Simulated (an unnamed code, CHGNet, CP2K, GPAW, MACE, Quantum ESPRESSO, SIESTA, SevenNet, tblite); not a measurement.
**CP2K on H16C6Br2N2O (Pca2_1) (108 atoms): settings against a plane-wave reference**

Aim: run H16C6Br2N2O (Pca2_1) (108 atoms) in CP2K and see how near its forces come to a plane-wave reference.

Program: CP2K 2026.2. Level of theory: the method is named at each step. Results are calculated unless marked as measured.

### Step 1. The starting structure

The cell holds 108 atoms: 64 H, 24 C, 8 Br, 8 N and 4 O. Cell: a = 12.383 Å, b = 8.319 Å, c = 9.881 Å, α = 90.0°, β = 90.0°, γ = 90.0°. It derives from H16C6Br2N2O (Pca2_1), repeated 1×1×1. H16C6Br2N2O, space group Pca2_1, structure from the Crystallography Open Database, 1 x 1 x 1 conventional cells; every coordinate displaced by a Gaussian of 0.02 Å; bonds to H set to neutron lengths (C-H 1.089, N-H 1.015, O-H 0.983, B-H 1.19 Å) where the listed ones are shorter. Then every atom was moved at random, 0.03 Å r.m.s. a Cartesian component (hydrogen 0.6 of that).

The yardstick, on the same geometry:

- method: Kohn-Sham DFT, PBE, PAW, plane waves (unnamed code); cutoff 420 eV, Γ point, fermi-dirac smearing of 0.05 eV; PAW set soft_2
- r.m.s. force component: 1.288 eV/Å
- longest force: 6.811 eV/Å
- pressure: 3.153 GPa
- gap (highest filled to lowest empty level): 4.743 eV
- SCF cycles: 9
- time: 9.1 s on 8 threads of Arm Neoverse V1, shared host
- CPU time: 43 s

### Step 2. PBE, DZVP-MOLOPT-SR, 600/50 Ry, OT DIIS

Method: Kohn-Sham DFT, PBE, GTH-PBE pseudopotentials, Gaussian and plane waves, DZVP-MOLOPT-SR-GTH, orbital transformation.

File input.inp:

```
&GLOBAL
  PROJECT cell
  RUN_TYPE ENERGY_FORCE
  PRINT_LEVEL LOW
&END GLOBAL
&FORCE_EVAL
  METHOD QS
  STRESS_TENSOR ANALYTICAL
  &DFT
    BASIS_SET_FILE_NAME BASIS_MOLOPT
    POTENTIAL_FILE_NAME GTH_POTENTIALS
    &MGRID
      CUTOFF 600
      REL_CUTOFF 50
      NGRIDS 5
    &END MGRID
    &QS
      EPS_DEFAULT 1.0E-12
    &END QS
    &SCF
      SCF_GUESS ATOMIC
      EPS_SCF 1.0E-06
      MAX_SCF 30
      &OT
        MINIMIZER DIIS
        PRECONDITIONER FULL_ALL
        ENERGY_GAP 0.001
      &END OT
      &OUTER_SCF
        EPS_SCF 1.0E-06
        MAX_SCF 8
      &END OUTER_SCF
      &PRINT
        &RESTART OFF
        &END RESTART
      &END PRINT
    &END SCF
    &XC
      &XC_FUNCTIONAL PBE
      &END XC_FUNCTIONAL
    &END XC
    &PRINT
      &MULLIKEN ON
      &END MULLIKEN
      &HIRSHFELD ON
        SHAPE_FUNCTION DENSITY
      &END HIRSHFELD
      &MO_CUBES
        NHOMO 1
        NLUMO 4
        WRITE_CUBE F
      &END MO_CUBES
    &END PRINT
  &END DFT
  &SUBSYS
    &CELL
      A 12.38280 0.00000 0.00000
      B 0.00000 8.31850 0.00000
      C 0.00000 0.00000 9.88060
    &END CELL
    &COORD
      H 2.74205 6.14729 1.84797
      H 9.70675 2.20124 6.81514
      H 8.92812 2.24708 1.87208
      H 3.47189 6.15927 6.83253
      H 1.16869 5.66889 1.14753
      H 11.23058 2.58622 6.04554
      H 7.39488 2.68388 1.12530
      H 4.93133 5.65916 6.09584
      H 1.76046 3.97242 2.63792
      H 10.63905 4.35174 7.63039
      H 7.94109 4.33211 2.67349
      H 4.43118 3.95969 7.69541
      H 2.08564 5.14932 3.95431
      H 10.31822 3.19231 8.90499
      H 8.28446 3.23299 3.97348
      H 4.06614 5.13925 8.93295
      H 11.80997 5.28824 2.82931
      H 0.49940 3.02053 7.81289
      H 5.66501 2.98959 2.86014
      H 6.75618 5.30279 7.82603
      H 12.10877 3.90853 3.64298
      H 0.25026 4.46429 8.56638
      H 5.93223 4.43925 3.62262
      H 6.40773 3.87559 8.53605
      H 0.46745 5.34297 5.58728
      H 11.90656 3.00564 0.63354
      H 6.66405 2.98318 5.59943
      H 5.70315 5.31993 0.64589
      H 11.19232 5.01131 5.23958
      H 1.24682 3.28556 0.31065
      H 4.93120 3.30769 5.25431
      H 7.39748 5.00890 0.29662
      H 11.58089 7.26837 3.78881
      H 0.82643 1.03025 8.76992
      H 5.35729 1.04306 3.80759
      H 7.01882 7.22628 8.70659
      H 10.88782 7.20981 5.41971
      H 1.51305 1.06984 0.43603
      H 4.70398 1.10902 5.36428
      H 7.71399 7.22395 0.45569
      H 0.22945 0.56158 5.16993
      H 12.16090 7.75342 0.18091
      H 6.45181 7.70576 5.08288
      H 5.99749 0.52997 0.19564
      H 0.58335 7.76881 6.30086
      H 11.77456 0.53721 1.37311
      H 6.77624 0.57581 6.33722
      H 5.61770 7.83553 1.37637
      H 2.18569 6.70887 4.86936
      H 10.15575 1.65289 9.79563
      H 8.39938 1.64839 4.83458
      H 3.97067 6.67601 9.78011
      H 2.55395 0.04875 5.25016
      H 9.81015 8.31592 0.33792
      H 8.77730 8.23057 5.27832
      H 3.63299 0.04076 0.34345
[... 48 atom lines left out ...]
      O 1.10281 7.35988 2.41116
      O 11.19975 0.99464 7.36599
      O 7.29892 1.09621 2.40869
      O 5.01479 7.28867 7.29287
    &END COORD
    &KIND H
      BASIS_SET DZVP-MOLOPT-SR-GTH-q1
      POTENTIAL GTH-PBE-q1
    &END KIND
    &KIND C
      BASIS_SET DZVP-MOLOPT-SR-GTH-q4
      POTENTIAL GTH-PBE-q4
    &END KIND
    &KIND Br
      BASIS_SET DZVP-MOLOPT-SR-GTH-q7
      POTENTIAL GTH-PBE-q7
    &END KIND
    &KIND N
      BASIS_SET DZVP-MOLOPT-SR-GTH-q5
      POTENTIAL GTH-PBE-q5
    &END KIND
    &KIND O
      BASIS_SET DZVP-MOLOPT-SR-GTH-q6
      POTENTIAL GTH-PBE-q6
    &END KIND
  &END SUBSYS
  &PRINT
    &FORCES ON
    &END FORCES
    &STRESS_TENSOR ON
    &END STRESS_TENSOR
  &END PRINT
&END FORCE_EVAL
```

The run is started by

```sh
$ OMP_NUM_THREADS=1 mpirun -np 4 cp2k.psmp -i input.inp > output.txt
```

Numbers of over 12 decimals in the logs are rounded to 6 here.

Output:

```text
CP2K| version string:                                       CP2K version 2026.2
 CP2K| Input file name                                                 input.inp
 GLOBAL| Basis set file name                                        BASIS_MOLOPT
 GLOBAL| Potential file name                                      GTH_POTENTIALS
 GLOBAL| Run type                                                   ENERGY_FORCE
 GLOBAL| Total number of message passing processes                             4
 GLOBAL| Number of threads for this process                                    1
 TOTAL NUMBERS AND MAXIMUM NUMBERS
  Total number of            - Atomic kinds:                                   5
                             - Atoms:                                        108
                             - Shell sets:                                   108
                             - Shells:                                       412
                             - Primitive Cartesian functions:                532
                             - Cartesian basis functions:                    936
                             - Spherical basis functions:                    892
  Maximum angular momentum of- Orbital basis functions:                        2
                             - Local part of the GTH pseudopotential:          2
                             - Non-local part of the GTH pseudopotential:      4
 SCF PARAMETERS         Density guess:                                    ATOMIC
                        max_scf:                                              30
                        eps_scf:                                        1.00E-06
                        Outer loop SCF in use
                        eps_scf                                         1.00E-06
                        max_scf                                                8
 Extrapolation method: initial_guess
 Number of electrons:                                                        280
[... lines left out ...]
  Step     Update method      Convergence         Total energy    Change
[... lines left out ...]
  Total energy:                                              -425.697964
[... lines left out ...]
                                         using   7 DIIS vectors
                                         safer DIIS on
  Preconditioner : FULL_ALL            : diagonalization, state selective
  Precond_solver : DEFAULT
  stepsize       :    0.15000000                  energy_gap     :    0.00100000
  eps_taylor     :   0.10000E-15                  max_taylor     :             4
  ----------------------------------- OT ---------------------------------------
  Step     Update method      Convergence         Total energy    Change
[...]
4 OT DIIS     0.15E+00     0.00000110      -425.6981510311 -3.72E-07
     5 OT DIIS     0.15E+00     0.00000035      -425.6981510372 -6.07E-09
  *** SCF run converged in     5 steps ***
  Electronic density on regular grids:       -280.0000000000        0.0000000000
  Core density on regular grids:              279.9999999998       -0.0000000002
  Total charge density on r-space grids:       -0.0000000002
  Total charge density g-space grids:          -0.0000000002
  Overlap energy of the core charge distribution:               2.35818e-05
  Self energy of the core charge distribution:               -996.382619
  Core Hamiltonian energy:                                    290.448788
  Hartree energy:                                             401.141353
  Exchange-correlation energy:                               -120.905697
  Total energy:                                              -425.698151
  outer SCF iter =    2 RMS gradient =   0.35E-06 energy =       -425.6981510372
  outer SCF loop converged in   2 iterations or   35 steps
 !-----------------------------------------------------------------------------!
                     Mulliken Population Analysis
 #  Atom  Element  Kind  Atomic population                           Net charge
       1     H        1          0.909771                              0.090229
       2     H        1          0.912619                              0.087381
       3     H        1          0.933894                              0.066106
[...]
107     O        5          6.182016                             -0.182016
     108     O        5          6.199950                             -0.199950
 # Total charge                            280.000000                 -0.000000
 !-----------------------------------------------------------------------------!
 !-----------------------------------------------------------------------------!
                           Hirshfeld Charges
  #Atom  Element  Kind  Ref Charge     Population                    Net charge
      1       H      1       1.000          0.968                         0.032
      2       H      1       1.000          0.972                         0.028
      3       H      1       1.000          0.975                         0.025
[...]
107       O      5       6.000          6.102                        -0.102
    108       O      5       6.000          6.117                        -0.117
  Total Charge                                                           -0.000
 !-----------------------------------------------------------------------------!
  Eigenvalues of the occupied subspace spin            1
      -0.77463585     -0.77455617     -0.76607718     -0.75325568
      -0.72783909     -0.72640730     -0.72432406     -0.70770349
      -0.70703595     -0.70296603     -0.70113498     -0.69226238
[...]
0.01464961      0.01618628      0.01672071      0.02008004
 Fermi Energy [eV] :    0.546406
  Using OT eigensolver for additional unoccupied orbitals spin            1
  Lowest Eigenvalues of the unoccupied subspace spin            1
 OT| Eigensolver reached convergence in 273 iterations
       0.22780735      0.23133798      0.23335685      0.23716039
 HOMO - LUMO gap [eV] :    5.652548
 ENERGY| Total FORCE_EVAL ( QS ) energy [hartree]           -425.698151
 FORCES| Atomic forces [hartree/bohr]
 FORCES|   Atom     x               y               z               |f|
 FORCES|      1 -4.24459753E-03 -2.57203240E-03 -1.33088346E-03   5.13840536E-03
 FORCES|      2 -7.22254257E-03  1.06045931E-02 -7.85695743E-03   1.50450755E-02
 FORCES|      3  2.60981469E-02 -5.14674564E-03 -2.86029264E-03   2.67541312E-02
[...]
FORCES|    107 -1.60344696E-03 -5.07455998E-02  9.56126450E-03   5.16633789E-02
 FORCES|    108  4.24113176E-02 -1.90138093E-03 -1.07385008E-03   4.24674966E-02
 FORCES| Sum     5.51028269E-04  8.51310884E-04  3.59133964E-03
 FORCES| Total atomic force                                       3.73176671E-03
 STRESS| Analytical stress tensor [bar]
 STRESS|                        x                   y                   z
 STRESS|      x        3.05123037054E+04   8.19368471168E+03  -1.40744350536E+03
 STRESS|      y        8.19368471168E+03   3.54633648943E+04  -6.21948992552E+02
 STRESS|      z       -1.40744350536E+03  -6.21948992552E+02   3.50979271860E+04
 STRESS| 1/3 Trace                                             3.36911985952E+04
```

Banners, paths, timers and routine set-up lines are dropped from the logs unmarked, and long logs keep their key lines alone; longer cuts are marked.

Against the reference:

```
r.m.s. force component                           : 1.326 eV/Å
r.m.s. difference of force components            : 72.03 meV/Å
longest difference of force vectors              : 427.8 meV/Å
force difference over r.m.s. force               : 5.592 %
slope of forces against the reference's          : 1.029
correlation of force components                  : 0.9989
gap (highest filled to lowest empty level) : 5.652 eV
gap difference                                   : 0.9097 eV
pressure                                         : 3.369 GPa
pressure difference                              : 0.2157 GPa
```

Length of the force difference by element (eV/Å):

```tsv
element	atoms	mean	most
Br	8	0.016	0.033
C	24	0.18	0.43
H	64	0.038	0.12
N	8	0.10	0.18
O	4	0.37	0.38
```

Local excerpt of 13 atoms (numbers count through the whole input) about H20, picked at random; x, y, z are measured from there.

```tsv
atom	x	y	z	distance (Å)	bonds	Hirshfeld charge (e)	Fx	Fy	Fz (eV/Å)
H20	0.00	0.00	0.00	0.00	1	0.09	0.25	-0.63	-0.52
N100	-0.59	-0.51	0.71	1.06	4	-0.01	-2.73	6.25	-0.88
H24	-0.35	-1.43	0.71	1.63	1	0.09	1.39	-4.46	0.23
C76	-0.25	0.18	1.98	2.01	4	-0.02	-1.14	-0.04	1.56
H36	0.26	1.92	0.88	2.13	1	0.03	-0.24	-0.05	1.46
C72	-2.08	-0.40	0.24	2.14	4	-0.01	1.66	2.36	0.38
Br94	1.51	0.32	-1.65	2.26	0	-0.35	0.05	0.07	0.00
H32	0.64	-0.29	2.35	2.45	1	0.05	0.72	-0.35	0.33
C68	-2.26	0.67	-0.86	2.51	4	-0.02	0.13	0.79	3.22
H8	-1.82	0.36	-1.73	2.54	1	0.02	1.31	-0.45	-2.29
C80	0.00	1.67	1.98	2.59	4	-0.01	2.67	0.02	-4.05
H12	-2.32	-1.34	-0.13	2.69	1	0.04	-0.72	-1.97	-0.72
O108	-1.74	1.99	-0.53	2.69	2	-0.12	2.18	-0.10	-0.06
```

Forces lie 5.6 % from the reference's.

### Step 3. GFN1-xTB, OT DIIS

Method: GFN1-xTB tight binding (the program's own implementation), orbital transformation.

File input.inp:

```
&GLOBAL
  PROJECT cell
  RUN_TYPE ENERGY_FORCE
  PRINT_LEVEL LOW
&END GLOBAL
&FORCE_EVAL
  METHOD QS
  STRESS_TENSOR ANALYTICAL
  &DFT
    &QS
      METHOD XTB
      &XTB
        GFN_TYPE 1
        DO_EWALD T
        CHECK_ATOMIC_CHARGES F
      &END XTB
    &END QS
    &SCF
      SCF_GUESS ATOMIC
      EPS_SCF 1.0E-06
      MAX_SCF 30
      &OT
        MINIMIZER DIIS
        PRECONDITIONER FULL_SINGLE_INVERSE
      &END OT
      &OUTER_SCF
        EPS_SCF 1.0E-06
        MAX_SCF 8
      &END OUTER_SCF
      &PRINT
        &RESTART OFF
        &END RESTART
      &END PRINT
    &END SCF
    &PRINT
      &MULLIKEN ON
      &END MULLIKEN
      &MO_CUBES
        NHOMO 1
        NLUMO 4
        WRITE_CUBE F
      &END MO_CUBES
    &END PRINT
  &END DFT
  &SUBSYS
    &CELL
      A 12.38280 0.00000 0.00000
      B 0.00000 8.31850 0.00000
      C 0.00000 0.00000 9.88060
    &END CELL
    &COORD
      SCALED
      H 0.22144 0.73899 0.18703
      H 0.78389 0.26462 0.68975
      H 0.72101 0.27013 0.18947
      H 0.28038 0.74043 0.69151
      H 0.09438 0.68148 0.11614
      H 0.90695 0.31090 0.61186
      H 0.59719 0.32264 0.11389
      H 0.39824 0.68031 0.61695
      H 0.14217 0.47754 0.26698
      H 0.85918 0.52314 0.77226
      H 0.64130 0.52078 0.27058
      H 0.35785 0.47601 0.77884
      H 0.16843 0.61902 0.40021
      H 0.83327 0.38376 0.90126
      H 0.66903 0.38865 0.40215
      H 0.32837 0.61781 0.90409
      H 0.95374 0.63572 0.28635
      H 0.04033 0.36311 0.79073
      H 0.45749 0.35939 0.28947
      H 0.54561 0.63747 0.79206
[... 84 atom lines left out ...]
      O 0.08906 0.88476 0.24403
      O 0.90446 0.11957 0.74550
      O 0.58944 0.13178 0.24378
      O 0.40498 0.87620 0.73810
    &END COORD
  &END SUBSYS
  &PRINT
    &FORCES ON
    &END FORCES
    &STRESS_TENSOR ON
    &END STRESS_TENSOR
  &END PRINT
&END FORCE_EVAL
```

The run is started by

```sh
$ OMP_NUM_THREADS=1 cp2k.psmp -i input.inp > output.txt
```

Output:

```text
CP2K| version string:                                       CP2K version 2026.2
 CP2K| Input file name                                                 input.inp
 GLOBAL| Basis set file name                                           BASIS_SET
 GLOBAL| Potential file name                                           POTENTIAL
 GLOBAL| Run type                                                   ENERGY_FORCE
 GLOBAL| Total number of message passing processes                             1
 GLOBAL| Number of threads for this process                                    1
                  #####   #####        #          ####### ######
                 #     # #     #      #              #    #     #
                 #     # #           #    ##   ##    #    #     #
[... lines left out ...]
 Number of electrons:                                                        280
[... lines left out ...]
  Step     Update method    Convergence         Total energy    Change
[... lines left out ...]
  *** SCF run converged in    22 steps ***
[... lines left out ...]
  Total energy:                                              -160.610375
[... lines left out ...]
  outer SCF loop converged in   1 iterations or   22 steps
[... lines left out ...]
       3     H          1                 0.988273                      0.011727
[...]
107     O          5                 6.465271                     -0.465271
     108     O          5                 6.480120                     -0.480120
 # Total charge                         280.000000                     -0.000000
  Eigenvalues of the occupied subspace spin            1
      -0.82672829     -0.82479233     -0.82474508     -0.81722643
      -0.81595261     -0.81410098     -0.81361583     -0.80919440
      -0.78844571     -0.78833124     -0.78326613     -0.77500304
[...]
-0.27396803     -0.27324641     -0.27225944     -0.27107757
      -0.27044160     -0.26869116     -0.26695709     -0.26421802
 Fermi Energy [eV] :   -7.189738
 ENERGY| Total FORCE_EVAL ( QS ) energy [hartree]           -160.610375
 FORCES| Atomic forces [hartree/bohr]
 FORCES|   Atom     x               y               z               |f|
 FORCES|      1 -3.47732564E-03 -2.02284248E-03 -2.27994231E-04   4.02935065E-03
 FORCES|      2 -1.02449611E-02  9.27269509E-03 -6.75706886E-03   1.53818101E-02
 FORCES|      3  2.67169627E-02 -5.69126679E-03 -1.59893718E-03   2.73631726E-02
[...]
FORCES|    107  1.50048291E-02 -4.46288798E-02  1.78757924E-02   5.03629403E-02
 FORCES|    108  2.66176528E-02 -8.55773647E-03  7.60987639E-03   2.89766201E-02
 FORCES| Sum    -5.89459037E-15 -1.52308721E-15 -2.56652338E-15
 FORCES| Total atomic force                                       6.60704416E-15
 STRESS| Analytical stress tensor [bar]
 STRESS|                        x                   y                   z
 STRESS|      x       -3.53314898828E+04   7.62820487875E+03  -1.96656997112E+03
 STRESS|      y        7.62820487875E+03  -2.52962108177E+04   3.69236674135E+02
 STRESS|      z       -1.96656997112E+03   3.69236674135E+02  -2.16340394038E+04
 STRESS| 1/3 Trace                                            -2.74205800347E+04
```

Numbers from this run, and their distance from the reference:

```yaml
r_m_s_force_component: 1.255 eV/Å
r_m_s_difference_of_force_components: 230.9 meV/Å
longest_difference_of_force_vectors: 830.3 meV/Å
force_difference_over_r_m_s_force: 17.93 %
slope_of_forces_against_the_reference_s: 0.9587
correlation_of_force_components: 0.9839
pressure: -2.742 GPa
pressure_difference: -5.896 GPa
```

Against the first run (5.6 %), the force difference from the reference is 18 % (22 SCF steps against 35); the model has changed, so this is no error of the program alone.

(Continued in part 2 of 3.)

[Also dropped from logs without a mark: logging warnings of Python, and SIESTA's first energy breakdown and zero terms.]

[Logs are printed without paths, hosts, clocks, repeated set-up lines and the standing remarks that a program may print on its own settings, such as how far it seeks lower states.]

[Hosts, paths, dates, database ids (printed as entryN), source tags and the programs' standing remarks are cut or masked in the printed files.]

[This study's Quantum ESPRESSO runs used version 7.5.]
